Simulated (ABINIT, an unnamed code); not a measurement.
# AlN (P6_3/mmc): G0W0 on several meshes in ABINIT, part 2 of 2

Wanted: mesh dependence and cost of G0W0 for AlN (P6_3/mmc).

ABINIT 10.8.3.22 (patched build); LDA and many-body steps on it, plane waves. Known limits of the many-body steps: not at the basis limit; coarse k mesh.

So far. Step 4 (3×3×2): The gap on the mesh goes from 3.30 eV to 4.40 eV, a correction of +1.10 eV. Step 5 (Empty states on the mesh, 3×3×4 mesh, 38 bands): On this mesh the gap is 3.298 eV.

### Step 6. Screening, 3×3×4 mesh, 34 bands, screening to 114.3 eV

This step: RPA screening on LDA, plane waves, norm-conserving pseudopotentials.

The input, run.abi:

```
acell 3*1.0 Angstrom
rprim 
  3.312115741816 -0.000000000004 0.000000000000
  -1.656057870905 2.868376372688 0.000000000000
  0.000000000000 0.000000000000 4.187563000000
ntypat 2
znucl 13 7
natom 4
typat 1 1 2 2
xred 
  0.333333333333 0.666666666667 0.750000000000
  0.666666666667 0.333333333333 0.250000000000
  0.333333333333 0.666666666667 0.250000000000
  0.666666666667 0.333333333333 0.750000000000
pp_dirpath "pseudos"
pseudos "Al.upf, N.upf"
ecut 36
ngkpt 3 3 4
nshiftk 1
shiftk 0 0 0
kptopt 1
chksymbreak 0
istwfk *1
occopt 1
irdwfk 1
optdriver 3
nband 34
ecuteps 4.2
inclvkb 2
awtr 1
symchi 1
indata_prefix "in"
outdata_prefix "out"
tmpdata_prefix "tmp"
```

On the command line:

```bash
> abinit run.abi > log
```

Numbers of over 12 decimals in the logs are rounded to 6 here.

Output:

```text
.Version 10.8.3.22 of ABINIT. v10.8.2 released Aug 2026.

 Symmetries : space group P6_3/m m c (#194); Bravais hP (primitive hexag.)
[... echo of the input left out ...]
== DATASET  1 ==================================================================
-   mpi_nproc: 1, omp_nthreads: -1 (-1 if OMP is not activated)

--- !DatasetInfo
iteration_state: {dtset: 1, }
dimensions: {natom: 4, nkpt: 9, mband: 34, nsppol: 1, nspinor: 1, nspden: 1, mpw: 2799, }
cutoff_energies: {ecut:  36.0, pawecutdg:  -1.0, }
electrons: {nelect:   1.60000000E+01, charge:   0.00000000E+00, occopt:   1.00000000E+00, tsmear:   1.00000000E-02, }

 SCREENING: Calculation of the susceptibility and dielectric matrices

 Based on a program developped by R.W. Godby, V. Olevano, G. Onida, and L. Reining.
 Incorporated in ABINIT by V. Olevano, G.-M. Rignanese, and M. Torrent.
.Using double precision arithmetic ; gwpc =  8

[... cell and pseudopotentials left out ...]
--------------------------------------------------------------------------------

 ==== K-mesh for the wavefunctions ====
 Number of points in the irreducible wedge :     9
[... list of points left out ...]
 Together with 24 symmetry operations and time-reversal symmetry
 yields    36 points in the full Brillouin Zone.

 ==== Q-mesh for the screening function ====
 Number of points in the irreducible wedge :     9
[... list of points left out ...]
 Together with 24 symmetry operations and time-reversal symmetry
 yields    36 points in the full Brillouin Zone.

 setmesh: FFT mesh size selected  =    20x   20x   30
          total number of points  =        12000

 vcoul_init : cutoff-mode = AUXILIARY_FUNCTION
 q-points for optical limit:   1
     1)      0.000010    0.000020    0.000030

- screening: taking advantage of time-reversal symmetry
- Maximum band index for partially occupied states nbvw = 8
- Remaining bands to be divided among processors   nbcw = 26
- Number of bands treated by each node ~26

 Number of electrons calculated from density =   16.0000; Expected =   16.0000
 average of density, n =  0.059596
 r_s =    1.5882
 omega_plasma =   23.5486 [eV]

 calculating chi0 at frequencies [eV] :
  1    0.000000E+00    0.000000E+00
  2    0.000000E+00    2.354864E+01

--------------------------------------------------------------------------------
  q-point number  1        q = ( 0.000000, 0.000000, 0.000000) [r.l.u.]
--------------------------------------------------------------------------------
[... chi0 elements left out ...]
 For q-point:  0.000010 0.000020 0.000030
  dielectric constant =   4.7785
  dielectric constant without local fields =   5.2222

  Average fulfillment of the sum rule on Im[epsilon] for q-point    1 :     42.78  [%]
[... wings left out ...]
  q-point number  2        q = ( 0.333333, 0.000000, 0.000000) [r.l.u.]
--------------------------------------------------------------------------------
[... chi0 elements left out ...]
  Average fulfillment of the sum rule on Im[epsilon] for q-point    2 :     59.37  [%]

 [... 7 further q-points ...]
```

Numbers from this step:

```
ε∞ with local fields, on this mesh, along the program's q direction : 4.779
the same without local fields                                       : 5.222
plasma frequency                                                    : 23.55 eV
plane waves in the screening matrix                                 : 109
```

### Step 7. 3×3×4

This step: G0W0 on LDA, plane waves, norm-conserving pseudopotentials.

Edit run.abi of step 6 so:

```diff
@@ -25,8 +25,15 @@
 irdwfk 1
-optdriver 3
+optdriver 4
 nband 34
+gwcalctyp 0
+ecutsigx 36
+symsigma 1
+nkptgw 1
+kptgw 
+  0.0000000000 0.0000000000 0.0000000000
+bdgw 
+  6 10
 ecuteps 4.2
-inclvkb 2
-awtr 1
-symchi 1
+irdscr 1
+ppmodel 1
 indata_prefix "in"
```

On the command line:

```bash
> abinit run.abi > log
```

Output:

```text
.Version 10.8.3.22 of ABINIT. v10.8.2 released Aug 2026.

 Symmetries : space group P6_3/m m c (#194); Bravais hP (primitive hexag.)
[... echo of the input left out ...]
== DATASET  1 ==================================================================
-   mpi_nproc: 1, omp_nthreads: -1 (-1 if OMP is not activated)

--- !DatasetInfo
iteration_state: {dtset: 1, }
dimensions: {natom: 4, nkpt: 9, mband: 34, nsppol: 1, nspinor: 1, nspden: 1, mpw: 2799, }
cutoff_energies: {ecut:  36.0, pawecutdg:  -1.0, }
electrons: {nelect:   1.60000000E+01, charge:   0.00000000E+00, occopt:   1.00000000E+00, tsmear:   1.00000000E-02, }

 SIGMA: Calculation of the GW corrections

 Based on a program developped by R.W. Godby, V. Olevano, G. Onida, and L. Reining.
 Incorporated in ABINIT by V. Olevano, G.-M. Rignanese, and M. Torrent.
.Using double precision arithmetic ; gwpc =  8

[... cell and pseudopotentials left out ...]
--------------------------------------------------------------------------------

 ==== K-mesh for the wavefunctions ====
 Number of points in the irreducible wedge :     9
[... list of points left out ...]
 Together with 24 symmetry operations and time-reversal symmetry
 yields    36 points in the full Brillouin Zone.

 ==== Q-mesh for screening function ====
 Number of points in the irreducible wedge :     9
[... list of points left out ...]
 Together with 24 symmetry operations and time-reversal symmetry
 yields    36 points in the full Brillouin Zone.

 vcoul_init : cutoff-mode = AUXILIARY_FUNCTION
 q-points for optical limit:   1
     1)      0.000010    0.000020    0.000030
 setmesh: FFT mesh size selected  =    36x   36x   48
          total number of points  =        62208

 Number of electrons calculated from density =   16.0000; Expected =   16.0000
[...]
number of q-points in IBZ                           9
 number of symmetry operations                      24
 number of k-points in BZ                           36
 number of q-points in BZ                           36
 number of frequencies for dSigma/dE                 9
 frequency step for dSigma/dE [eV]                0.25
 number of omega for Sigma on real axis              0
 max omega for Sigma on real axis  [eV]           0.00
 zcut for avoiding poles [eV]                     0.10

 EPSILON^-1 parameters (SCR file):
 dimension of the eps^-1 matrix on file            109
 dimension of the eps^-1 matrix used               109
 number of plane-waves for wavefunctions          2763
 number of bands                                    34
 number of q-points in IBZ                           9
 number of frequencies                               2
 number of real frequencies                          1
 number of imag frequencies                          1

 matrix elements of self-energy operator (all in [eV])

 Perturbative Calculation

--- !SelfEnergy_ee
iteration_state: {dtset: 1, }
kpoint     : [   0.000,    0.000,    0.000, ]
spin       : 1
KS_gap     :    3.298
QP_gap     :    4.372
Delta_QP_KS:    1.074
data: !SigmaeeData |
     Band     E0 <VxcDFT>   SigX SigC(E0)      Z dSigC/dE  Sig(E)    E-E0       E
        6   5.877 -16.549 -20.488   3.764   0.797  -0.254 -16.688  -0.140   5.737
        7   5.877 -16.549 -20.488   3.764   0.797  -0.254 -16.688  -0.140   5.737
        8   7.479 -17.370 -20.617   3.443   0.803  -0.245 -17.212   0.158   7.637
        9  10.777 -12.544  -7.781  -3.270   0.825  -0.212 -11.311   1.232  12.009
       10  11.740 -10.532  -5.350  -3.608   0.837  -0.195  -9.215   1.316  13.056

== END DATASET(S) ==============================================================
================================================================================

 -outvars: echo values of variables after computation  --------
           etotal      0.0000000000E+00
            nband          34
             nkpt           9
          spgroup         194
 [... the other variables as echoed above ...]

 Calculation completed.
```

This step gave:

- G0W0 gap on the points computed: 4.372 eV
- starting gap on the mesh: 3.298 eV
- k of the valence top: 0, 0, 0
- k of the conduction bottom: 0, 0, 0
- Z at the valence top: 0.803
- Z at the conduction bottom: 0.825
- least direct G0W0 gap on the computed points: 4.372 eV

Against G0W0 in ABINIT (3×3×2 mesh, 34 bands, screening to 114.3 eV, Godby-Needs plasmon pole), the gap moves by −0.030 eV.

### Step 8. The runs together

```csv
run,mesh,bands,screening cutoff (eV),DFT gap (eV),gap on the mesh (eV),direct (eV),ε∞ used
3×3×2,3×3×2,34,114.3,3.298,4.402,4.402,4.89
3×3×4,3×3×4,34,114.3,3.298,4.372,4.372,4.78
```

### Step 9. Outcome

| Quantity | Value |
| --- | --- |
| 3×3×2 | 4.402 eV |
| 3×3×4 | 4.372 eV |
| known limits | not at the basis limit; coarse k mesh |

What this shows: 3×3×4: −0.030 eV against 3×3×2. Bands and cutoff are finite, so the gap is not at the basis limit. The miss can reach some tenths of an eV and take either sign; the mesh is an error of its own. In the G0W0 runs levels were corrected at 1 k point alone, so a gap called «on the mesh» is the least over those, and an edge elsewhere would be missed. The 3×3×2 mesh is coarse for this cell, which bears on the long-range parts of exchange and screening.

[Paths, hosts, dates, memory and timing lines, banners, echoed tables and standing remarks are left out of the program output.]

[Logs are printed without paths, hosts, clocks, repeated set-up lines and the standing remarks that a program may print on its own settings, such as how far it seeks lower states.]

[Runs of the session that timed out or met a known fault of the program may be left out.]

[Hosts, paths, dates, database ids (printed as entryN), source tags and the programs' standing remarks are cut or masked in the printed files.]

[G0W0 gaps are taken among the corrected bands and points alone; a level outside them can change the order at an edge.]

[Where the unnamed code stands beside ABINIT at settings called matched, ABINIT's density can come from a denser mesh and the files from another edition; pairs whose starting gaps differed by over 0.03 eV were left out, so agreement reads better than it is.]
